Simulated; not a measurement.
**Bands by layer and vacuum level of the (311) face of fcc Ca (9-atom slab)**

Aim: the bands that angle-resolved photoemission would see on the (311) face of fcc Ca (9-atom slab), and the vacuum level.

Calculated with an electronic-structure code; DFT, LDA, plane-wave PAW, default files, scalar-relativistic.

## (1) Starting point

It takes space group Fm-3m (No. 225, cubic). Conventional cell: a = 5.588 Å, b = 5.588 Å, c = 5.588 Å, α = 90.00°, β = 90.00°, γ = 90.00°. Nearest to Ca lie 12 Ca at 3.95 Å.

## (2) The crystal that the slab is cut from

The crystal itself, as given and without relaxation, is the reference for what the surface changes.

input.yaml reads:

```yaml
crystal:
  lattice:
    - [0.0, 2.7942, 2.7942]
    - [2.7942, 0.0, 2.7942]
    - [2.7942, 2.7942, 0.0]
  atoms:
    - { symbol: Ca, position: [0.0, 0.0, 0.0] }
kpoints:
  mp_grid: { grid: [12, 12, 12] }
scf:
  occupations: { method: fermi_dirac, width: 0.05 }
  n_extra_bands: 12
hamiltonian:
  xc: lda
  pseudopotentials: { kind: paw }
output:
  forces: true
  stress: true
  efg: { contact_densities: true }
  dos:
    projected: true
    de: 0.05
    e_range: [-30, 12]
    nscf_kmesh: { grid: [18, 18, 18] }
```

Run with:

```sh
$ dft run input.yaml --threads 4 --pin off --max-ram 8192MiB --backend cpu --events-out ev --progress --plain --runs-dir out
```

Numbers of over 12 decimals in the logs are rounded to 6 here.

What it wrote:

```text
scf.n_extra_bands = 12 over 5 filled bands (N_el = 10.0): the run solves 17 bands
Engine: dft, aarch64-unknown-linux-gnu
Pseudopotentials: kind: paw
Pseudopotential: Ca, paw, valence charge 10, recommended cutoff 420 eV (normal), Ca.paw
Functional definition: SPW92
  exchange = slater_x
  correlation = pw_c
Crystal: 1 atoms, lattice volume = 43.632 Å³
Basis set: ecut = 420 eV, 869 PW (Γ)
Bands: 17, of which v1, the nominal top of the filled ones, is band 5 counted from 1 (4 counted from 0)
Symmetry: 48 space group operations
Space group: Fm-3m (ITA 225), of the structure as read, at distance tolerance 3.5e-5 Å
k-points: 72 of 1728
Non-local potential: Ca, projectors of the file, l = 0: 3, l = 1: 2, l = 2: 2
PAW form: soft (Blöchl's): semilocal exchange-correlation on the pseudo side does not see the compensation charge
PAW frozen core: Ca, regenerated for the run's functional, and the local potential with it (the file was generated under x = pbe(κ = 0.804, μ = 0.219515), c = pbe(β = 0.066725))
PAW one-centre angular grid: Ca, 110 points (default); XC on 64 Gauss nodes
Initial density: superposition of atomic densities (neutral atoms: chi_scale 0, normalization atom), corrected by the library's trained network
Initial wavefunctions: pseudopotential atomic-orbital guess
Functional: x = slater, c = lda
SCF iter   1: F=—  HF=-1772.567615 eV  |F-HF|=—  |Δ(HF+E_count)|=         —  Δρ=3.59e-3  dr2=2.77e-3  ethr=1.77e-3  ⟨swp⟩=6.7  Hψ=8530  notcnv=0  defer=82
preconditioner: auto → none  [metal: Δε(μ)=0.013 eV  Ē_g=8.585 eV  σ=0.050 eV  W_gap=0.07  n_scr=8 (ndim 8)  ℏωp=8.0 eV  f_vac=0.000  D(μ)=1.63/eV (n_scr^D=14)  sad-step TF]
SCF iter   2: F=—  HF=-1772.567430 eV  |F-HF|=—  |Δ(HF+E_count)|=   1.85e-4  Δρ=1.91e-3  dr2=7.52e-4  ethr=2.77e-5  ⟨swp⟩=1.6  Hψ=1912  notcnv=0  defer=176
SCF iter   3: F=—  HF=-1772.567574 eV  |F-HF|=—  |Δ(HF+E_count)|=   1.44e-4  Δρ=3.44e-4  dr2=4.38e-5  ethr=7.52e-6  ⟨swp⟩=1.0  Hψ=898  notcnv=0  defer=176
SCF iter   4: F=—  HF=-1772.567567 eV  |F-HF|=—  |Δ(HF+E_count)|=   7.33e-6  Δρ=4.42e-5  dr2=4.05e-7  ethr=4.38e-7  ⟨swp⟩=2.6  Hψ=1291  notcnv=0  defer=176
iter 5 did not close the SCF: its close was put off for the readings that it lacked (scf_convergence_deferred on its scf_iter line)
SCF iter   5: F=-1772.567567 eV  HF=-1772.567567 eV  |F-HF|=6.27e-8  |Δ(HF+E_count)|=   3.07e-7  Δρ=1.10e-5  dr2=6.94e-8  ethr=4.05e-9  ⟨swp⟩=2.1  Hψ=1256  notcnv=0  defer=176
SCF iter   6: F=-1772.567567 eV  HF=-1772.567567 eV  |F-HF|=2.18e-9  |Δ(HF+E_count)|=   3.39e-8  Δρ=2.08e-6  dr2=2.42e-9  ethr=6.94e-10  ⟨swp⟩=6.6  Hψ=5883  notcnv=0
SCF 1 converged in 6 iterations: F = -1772.567567 eV  dr2 = 2.42e-9
  greatest PAW one-centre occupation: 0.996 electrons in one spin orbital (limit 2), on the Ca atom at site 0 (counted from 0), in its partial waves of l = 0
NSCF: frozen V_eff on 195 k-points
SCF converged after 6 iterations
Free energy (F): -1772.567567 eV
Harris-Foulkes:  -1772.567567 eV  (|F-HF|=2.18e-9)
Internal energy: -1772.554746 eV  (E = F + TS)
E sigma→0 (E₀):  -1772.561157 eV
Entropy (-TS):   -0.012821 eV (-12.821 meV/atom)
Fermi energy:    4.513320 eV
--- Per-component energies (eV) ---
  E_band       = -178.680383
  E_kinetic    = 274.529111
  E_local      = -861.633611  (includes V_loc(G=0)·N_el)
  E_nonlocal   = 67.057225
  E_hartree    = 287.422030
  E_xc         = -133.395531
  E_vxc        = -167.613828  (∫ρ·V_xc dr)
  E_paw        = -816.125802  (= ΣΔE_a)
  E_vpaw       = -65.861710  (= ΣTr[D̂ρ^β])
  E_aug_tail   = -0.000005  (compensation charges beyond the density's cutoff)
  E_ewald      = -590.691329
  E_core_change = 0.283166  (= ΣΔE_core)
  E_smearing   = -0.012821  (= −TS)
  E_closure    = 0.000000  (closes the sum)
  Σ components = -1772.567567   (vs F -1772.567567, Δ=0.00e0)
--- Forces (eV/Å), atoms counted from 1 ---
  atom   1  Ca     0.00000000    -0.00000000     0.00000000
  max |Σ_I F_I| component: 3.45e-31 eV/Å
--- Stress (GPa, compression-positive) ---
       -2.120876       0.000000      -0.000000
        0.000000      -2.120876      -0.000000
        0.000000       0.000000      -2.120876
  P = ⅓ Tr σ = -2.1209 GPa (-21.209 kbar)
--- PAW observables at the nuclei: V_zz in 10²¹ V/m², potentials from the cell's mean, atoms counted from 1 ---
  atom   1  Ca V_zz =    -0.000000   η = 0.0000   by run symmetry: forbidden
            electrostatic potential = -2209.230173 V   contact ρ = 40975.904772 e/Å³
--- Band table (eV; the first three rows and the last of 72) ---
  k-point 0: bands = [... 1 lower, -18.3856, -18.3856, -18.3856, 0.5490, 6.6771, 6.6771, 6.6771, 7.6944, ... 8 higher]
  k-point 1: bands = [... 1 lower, -18.3942, -18.3868, -18.3868, 0.6648, 6.5606, 6.7203, 6.7203, 7.6589, ... 8 higher]
  k-point 2: bands = [... 1 lower, -18.4176, -18.3901, -18.3901, 1.0046, 6.2538, 6.8056, 6.8056, 7.6134, ... 8 higher]
  k-point 71: bands = [... 1 lower, -18.4685, -18.4685, -18.4332, 4.7139, 5.1607, 5.1607, 6.8822, 8.5262, ... 8 higher]
```

Wall time 2.2 s (4 threads of Arm Neoverse V2, shared host); peak memory 0.31 GiB; 6 s of CPU time.

The column dr2 measures how far the density is from self-consistency, as an energy; F and HF (Harris–Foulkes) agree once it is small.

This step gave:

```
free energy                                    : -1772.5676 eV
energy at zero smearing                        : -1772.5612 eV
smearing term TS                               : 0.01282 eV
Fermi energy                                   : 4.513 eV
symmetry operations                            : 48
pressure                                       : -2.121 GPa
zero of energy                                 : Fermi level
share of occupied states in no projected shell : 0.0609 of the occupied states in the window
DOS at the Fermi level                         : 1.587 states/eV/cell
```

The DOS has structure finer than the step of the table below, so its rows give means over 2 eV, whole bins alone (the curve runs from -24.5 to 12.0 eV). Peaks (eV: height): total -22.9: 42.7; Ca 3d* 0.6: 2.94, 2.3: 3.19, 2.6: 3.46, 3.8: 4.29; Ca 4s -1.0: 0.658, 0.4: 0.185, 4.1: 0.260, 4.7: 0.296; Ca 4p -1.8: 0.00417, 4.1: 7.1e-4; Ca 3p -22.9: 42.7.

* holds the states left over by the projection beside any projected weight of its own. Table of DOS by E, zero at the Fermi level; means over each step; values in states/eV/cell:

```tsv
E (eV)	total	Ca 3d*	Ca 4s	Ca 4p	Ca 3p
-22	2.19	0	0.00278	0	2.19
-20	0	0	0	0	0
-18	0	0	0	0	0
-16	0	0	0	0	0
-14	0	0	0	0	0
-12	0	0	0	0	0
-10	0	0	0	0	0
-8	0	0	0	0	0
-6	0	0	0	0	0
-4	0.0786	3.8e-4	0.0778	4.7e-4	0
-2	0.464	0.0351	0.426	0.00360	0
0	1.44	1.15	0.288	0.00102	0
2	2.05	2.02	0.0211	1.0e-4	0
4	2.27	2.16	0.110	1.9e-4	0
6	1.08	1.02	0.0602	1.1e-4	0
8	1.12	1.12	0.00438	5.6e-5	0
10	1.34	1.34	0.00244	4.4e-5	0
```

The spectra weight each projected shell by its atomic cross section (Dirac–Hartree–Slater) and angular factor, for linear light with the analyser at 54.7° from the polarisation. Broadening, on top of any smearing of the DOS itself: a Gaussian of 0.6 eV and a Lorentzian of 0.1 eV plus 0 times the binding energy (full widths), Fermi edge at 77 K. Curves are cut 10 eV under the photon energy, above any shell that the free atom's threshold puts out of reach, or at the lower edge of the window: 11.2 eV at 21.2 eV, 24.6 eV at 150 eV, 24.6 eV at 1253.6 eV, 24.6 eV at 1486.7 eV and 24.6 eV at 5414.7 eV. Dipole terms alone, which is rough above 3 keV; no background, satellites or final-state effects.

How the area divides among the shells (%):

```tsv
shell	21.2 eV	150 eV	1253.6 eV	1486.7 eV	5414.7 eV
Ca 4s	7.3	1.5	3.1	3.5	9.8
Ca 3p	0.0	94.9	96.6	96.2	90.1
Ca 3d*	92.7	3.6	0.3	0.2	0.1
```

At the Fermi level the DOS is 1.59 states/eV a cell.

## (3) Relaxing the atoms

System of this step: Ca. The cell holds 9 atoms: 9 Ca. Its edges and angles: a = 3.952 Å, b = 8.836 Å, c = 27.480 Å, α = 90.0°, β = 90.0°, γ = 132.1°. It derives from Ca. How the cell was made: stoichiometric; both faces alike. Regions: L1, 1 atom (1 Ca); L2, 1 atom (1 Ca); L3, 1 atom (1 Ca); mid, 1 atom (1 Ca); rest, 5 atoms (5 Ca). Vacuum lies along c.

The cut or typed positions aren't at rest, and spectra shift with geometry, so the relaxation comes first. 3 atoms are held to stand for the bulk.

input.yaml reads:

```yaml
crystal:
  lattice:
    - [3.951595536, 0.0, 0.0]
    - [-5.927393304, 6.552979858, 0.0]
    - [0.0, 0.0, 27.4797279843]
  atoms:
    - { symbol: Ca, position: [0.363636364, 0.575757576, 0.745266765] }
    - { symbol: Ca, position: [0.181818182, 0.121212121, 0.683950074] }
    - { symbol: Ca, position: [1.0, 0.666666667, 0.622633383] }
    - { symbol: Ca, position: [0.818181818, 0.212121212, 0.561316691] }
    - { symbol: Ca, position: [0.636363636, 0.757575758, 0.5] }
    - { symbol: Ca, position: [0.454545455, 0.303030303, 0.438683309] }
    - { symbol: Ca, position: [0.272727273, 0.848484848, 0.377366617] }
    - { symbol: Ca, position: [0.090909091, 0.393939394, 0.316049926] }
    - { symbol: Ca, position: [0.909090909, 0.939393939, 0.254733235] }
kpoints:
  mp_grid: { grid: [10, 10, 1] }
scf:
  occupations: { method: fermi_dirac, width: 0.05 }
  n_extra_bands: 9
hamiltonian:
  xc: lda
  pseudopotentials: { kind: paw }
output:
  forces: true
  write_potential: true
  volumetric_format: []
relax:
  f_tol: 0.03
  max_steps: 45
  constraints: [{ sites: [3, 4, 5] }]
```

What it wrote:

```text
[...]
Crystal: 9 atoms, lattice volume = 711.580 Å³
Basis set: ecut = 420 eV, 13989 PW (Γ)
Bands: 54, of which v1, the nominal top of the filled ones, is band 45 counted from 1 (44 counted from 0)
Symmetry: 4 space group operations
[...]
k-points: 31 of 100
[...]
SCF iter   1: F=—  HF=-15951.251998 eV  |F-HF|=—  |Δ(HF+E_count)|=         —  Δρ=3.68e-3  dr2=2.79e0  ethr=1.77e-3  ⟨swp⟩=15.7  Hψ=9936  notcnv=0
[...]
SCF iter   6: F=-15951.181571 eV  HF=-15951.181573 eV  |F-HF|=1.58e-6  |Δ(HF+E_count)|=   1.47e-6  Δρ=1.44e-5  dr2=3.98e-6  ethr=2.50e-8  ⟨swp⟩=17.1  Hψ=16686  notcnv=0
SCF 1 converged in 6 iterations: F = -15951.181571 eV  dr2 = 3.98e-6
[...]
relax step   1: F+E_penalty+E_count = -15951.18157096 eV  Δ(F+E_penalty+E_count) = +0.000e0 eV  max|allowed force component| = 3.502e-1 eV/Å  Δτ_max = 0.0000 Å  (6 SCF iters, dr2 threshold 2.25e-5 eV, accepted)
[...]
iter 1 solved again at ethr=6.54e-4 eV; its pass at ethr=3.10e-3 eV (dr2=5.89e-1 eV) is discarded
[...]
SCF iter   6: F=-15951.309812 eV  HF=-15951.309812 eV  |F-HF|=1.91e-8  |Δ(HF+E_count)|=   1.27e-8  Δρ=8.15e-6  dr2=8.82e-7  ethr=8.52e-9  ⟨swp⟩=15.8  Hψ=15701  notcnv=0
SCF 2 converged in 6 iterations: F = -15951.309812 eV  dr2 = 8.82e-7
  Residual-converged pass: ⟨swp⟩=1.1  Hψ=1802  notcnv=0  max |occ|·‖R‖ = 7.0e-9 eV (tolerance 1.0e-8 eV)  dr2=8.82e-7  dr2_onsite=3.08e-8  max |Δocc| = 3.2e-10
relax step   2: F+E_penalty+E_count = -15951.30981167 eV  Δ(F+E_penalty+E_count) = -1.282e-1 eV  max|allowed force component| = 2.582e-1 eV/Å  Δτ_max = 0.1940 Å  (6 SCF iters, dr2 threshold 7.66e-6 eV, accepted)
[...]
SCF iter   6: F=-15951.389244 eV  HF=-15951.389245 eV  |F-HF|=5.34e-7  |Δ(HF+E_count)|=   2.63e-7  Δρ=8.83e-6  dr2=1.14e-6  ethr=4.63e-9  ⟨swp⟩=15.1  Hψ=15599  notcnv=0
SCF 3 converged in 6 iterations: F = -15951.389244 eV  dr2 = 1.14e-6
[...]
relax step   3: F+E_penalty+E_count = -15951.38924424 eV  Δ(F+E_penalty+E_count) = -7.943e-2 eV  max|allowed force component| = 8.762e-2 eV/Å  Δτ_max = 0.1949 Å  (6 SCF iters, dr2 threshold 4.17e-6 eV, accepted)
[...]
relax step   4: F+E_penalty+E_count = -15951.42980193 eV  Δ(F+E_penalty+E_count) = -4.056e-2 eV  max|allowed force component| = 3.709e-2 eV/Å  Δτ_max = 0.1957 Å  (8 SCF iters, accepted)
[...]
relax step   5: F+E_penalty+E_count = -15951.43574217 eV  Δ(F+E_penalty+E_count) = -5.940e-3 eV  max|allowed force component| = 7.645e-2 eV/Å  Δτ_max = 0.1569 Å  (7 SCF iters, accepted)
[...]
relax step   6: F+E_penalty+E_count = -15951.44089187 eV  Δ(F+E_penalty+E_count) = -5.150e-3 eV  max|allowed force component| = 6.160e-3 eV/Å  Δτ_max = 0.0671 Å  (6 SCF iters, dr2 threshold 1.05e-6 eV, accepted)
[...]
SCF iter   2: F=-15951.440892 eV  HF=-15951.440892 eV  |F-HF|=5.59e-8  |Δ(HF+E_count)|=   1.75e-8  Δρ=2.81e-6  dr2=7.01e-8  ethr=1.11e-10  ⟨swp⟩=9.9  Hψ=11800  notcnv=0
SCF 7 converged in 2 iterations: F = -15951.440892 eV  dr2 = 7.01e-8
relax step   7: F+E_penalty+E_count = -15951.44089188 eV  Δ(F+E_penalty+E_count) = -8.808e-9 eV  max|allowed force component| = 6.199e-3 eV/Å  Δτ_max = 0.0000 Å  (2 SCF iters, accepted)
NSCF: frozen V_eff on 31 k-points
the band table was solved once a step of the walk had ended and its energy, with any forces and stress, was formed, with the checks that follow a solve (8282 applications of the Hamiltonian). They found nothing against the state; the energy, forces and stress were not computed again (output.eigenvalues in the input reference)
SCF converged after 2 iterations
Free energy (F): -15951.440892 eV
[...]
Internal energy: -15951.346420 eV  (E = F + TS)
E sigma→0 (E₀):  -15951.393656 eV
Entropy (-TS):   -0.094472 eV (-10.497 meV/atom)
Fermi energy:    1.296836 eV
[...]
--- Forces (eV/Å), atoms counted from 1 ---
  atom   1  Ca     0.00000000    -0.00227756     0.00619946
  atom   2  Ca     0.00000000    -0.00534907     0.00262617
  atom   3  Ca    -0.00000000     0.00152607    -0.00450611
  atom   4  Ca    -0.00000000    -0.04630746    -0.24962631
  atom   5  Ca     0.00000000     0.00000000    -0.00000000
  atom   6  Ca     0.00000000     0.04630746     0.24962631
  atom   7  Ca     0.00000000    -0.00152607     0.00450611
  atom   8  Ca    -0.00000000     0.00534907    -0.00262617
  atom   9  Ca    -0.00000000     0.00227756    -0.00619946
  max |Σ_I F_I| component: 6.07e-18 eV/Å
--- Band table (eV; the first three rows and the last of 31) ---
  k-point 0: bands = [... 41 lower, 0.3706, 0.5408, 0.8598, 1.0156, 1.1699, 1.3045, 1.3825, 1.6232, ... 5 higher]
  k-point 1: bands = [... 41 lower, 0.2526, 0.4297, 0.8159, 1.1362, 1.2009, 1.2505, 1.4849, 1.6310, ... 5 higher]
  k-point 2: bands = [... 41 lower, -0.1041, 0.3879, 0.5075, 1.0390, 1.3795, 1.4217, 1.5131, 1.7108, ... 5 higher]
  k-point 30: bands = [... 41 lower, 0.5824, 0.6768, 1.0396, 1.2645, 1.3910, 1.4788, 1.5684, 1.7247, ... 5 higher]
--- Relaxed structure (7 steps of the walk, 7 accepted, 0 SCFs on fresh bases) ---
  F+E_penalty+E_count = -15951.44089188 eV   max|allowed force component| = 6.199e-3 eV/Å
  atoms:
    - { symbol: Ca, position: [0.317338, 0.544892, 0.719762] }
    - { symbol: Ca, position: [0.134447, 0.089631, 0.671499] }
    - { symbol: Ca, position: [0.982035, 0.654690, 0.612466] }
    - { symbol: Ca, position: [0.818182, 0.212121, 0.561317] }
    - { symbol: Ca, position: [0.636364, 0.757576, 0.500000] }
    - { symbol: Ca, position: [0.454545, 0.303030, 0.438683] }
    - { symbol: Ca, position: [0.290692, 0.860461, 0.387534] }
    - { symbol: Ca, position: [0.138281, 0.425520, 0.328501] }
    - { symbol: Ca, position: [0.955390, 0.970260, 0.280238] }
```

It took 99 s on 4 threads; peak memory 1.6 GiB; 6.5 min of CPU time.

Relaxation path:

```tsv
step	energy less that of the first step (eV)	largest force component (eV/Å)
1	0.0000	0.3502
2	-0.1282	0.2582
3	-0.2077	0.0876
4	-0.2482	0.0371
5	-0.2542	0.0765
6	-0.2593	0.0062
7	-0.2593	0.0062
```

Forces are held to the 4 operations that the run works with; a distortion that breaks them can't arise in this run.

The atoms that moved most (Å):

```tsv
atom	dx	dy	dz	length
Ca9	0.000	0.202	0.701	0.729
Ca1	0.000	-0.202	-0.701	0.729
Ca8	0.000	0.207	0.342	0.400
Ca2	0.000	-0.207	-0.342	0.400
Ca7	0.000	0.078	0.279	0.290
Ca3	0.000	-0.078	-0.279	0.290
```

This step gave:

- free energy: -15951.4409 eV
- energy at zero smearing: -15951.3937 eV
- smearing term TS: 0.09447 eV
- Fermi energy: 1.297 eV
- symmetry operations: 4
- work function, upper face: 2.841 eV
- work function, lower face: 2.841 eV

Moves this large partly reflect the lattice, which isn't this functional's own: the parent crystal stands at -2.1 GPa.

[end of part 1 of 3]

[Logs are printed without paths, hosts, clocks, repeated set-up lines and the standing remarks that a program may print on its own settings, such as how far it seeks lower states.]

[Hosts, paths, dates, database ids (printed as entryN), source tags and the programs' standing remarks are cut or masked in the printed files.]

[Maps of the electrostatic potential energy from the program leave out the sawtooth potential of an applied field or a dipole correction, so their vacuum need not be flat; work functions include it.]
